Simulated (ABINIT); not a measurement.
A series of runs on BN (R3m).

```cif
data_structure
_symmetry_space_group_name_H-M 'P 1'
_symmetry_Int_Tables_number 1
_cell_length_a 3.6693
_cell_length_b 3.6693
_cell_length_c 3.6693
_cell_angle_alpha 39.872
_cell_angle_beta 39.872
_cell_angle_gamma 39.872
_cell_volume 18.29
loop_
_atom_site_label
_atom_site_type_symbol
_atom_site_fract_x
_atom_site_fract_y
_atom_site_fract_z
_atom_site_occupancy
B1 B 0.99967 0.99967 0.99967 1
N2 N 0.33276 0.33276 0.33276 1
```

The cell and positions are those that the Materials Project relaxed with its own functionals (PBE, PBE+U or r2SCAN), kept fixed. This is not the form that BN usually takes at ambient conditions.

G0W0 on LDA (8×8×8 mesh, Godby-Needs plasmon pole), bands and screening cutoff raised together. Program: ABINIT 10.8.3.

```tsv
run	1000 / bands	G0W0 gap (eV)
219 bands, screening to 359.2 eV	4.566	5.935
96 bands, screening to 203.5 eV	10.42	5.840
62 bands, screening to 149.7 eV	16.13	5.787
```

Q: Fit the values against 1000 / bands by a straight line and predict the withheld run, 144 bands, screening to 269.4 eV (1000 / bands = 6.944). How good is the prediction?

Least squares: the means are x = 10.37 and y = 5.854 eV; Σ(x − x̄)(y − ȳ) = -0.8566 and Σ(x − x̄)² = 66.85, so the slope is -0.01281.

G0W0: 5.987 −0.01281 x eV, with an r.m.s. residual of 0.009 eV. It predicts 5.898 eV; the run gave 5.897 eV, a miss of −0.001 eV, 1 % of the range of the series. The prediction is good.

With all rows in place the slope between neighbours lies between -0.01642 and -0.009278, so the series is no line and its intercept is not to be trusted; the two rows nearest to it give 6.008 eV.

Limits: not at the basis limit.

Measured cost of this study's runs, whether or not they are used above (ABINIT, LDA, BN, 2 atoms, cutoff 36 Ha), all on 4 MPI ranks of Arm Neoverse V2, shared host:

| run | k-mesh | bands | screening cutoff | frequencies | wall time |
| --- | --- | --- | --- | --- | --- |
| SCF | 10×10×10 | – | – | – | 15 s |
| states at fixed density | 8×8×8 | 476 | – | – | 45 s |
| screening | 8×8×8 | 62 | 5.5 Ha | plasmon pole | 5.2 min |
| G0W0 self-energy | 8×8×8 | 62 | 5.5 Ha | plasmon pole | 35 s |
| screening | 8×8×8 | 96 | 7.5 Ha | plasmon pole | 8.7 min |
| G0W0 self-energy | 8×8×8 | 96 | 7.5 Ha | plasmon pole | 65 s |
| screening | 8×8×8 | 144 | 9.9 Ha | plasmon pole | 18 min |
| G0W0 self-energy | 8×8×8 | 144 | 9.9 Ha | plasmon pole | 3.7 min |
| screening | 8×8×8 | 219 | 13.2 Ha | plasmon pole | 34 min |
| G0W0 self-energy | 8×8×8 | 219 | 13.2 Ha | plasmon pole | 11 min |

Each time is that of one step. Some steps read the files of earlier runs, which need not all be listed here.

[Paths, hosts, dates, memory and timing lines, banners, echoed tables and standing remarks are left out of the program output.]

[Logs are printed without paths, hosts, clocks, repeated set-up lines and the standing remarks that a program may print on its own settings, such as how far it seeks lower states.]

[Runs of the session that timed out or met a known fault of the program may be left out.]

[Hosts, paths, dates, database ids (printed as entryN), source tags and the programs' standing remarks are cut or masked in the printed files.]

[G0W0 gaps are taken among the corrected bands and points alone; a level outside them can change the order at an edge.]

[Where the unnamed code stands beside ABINIT at settings called matched, ABINIT's density can come from a denser mesh and the files from another edition; pairs whose starting gaps differed by over 0.03 eV were left out, so agreement reads better than it is.]
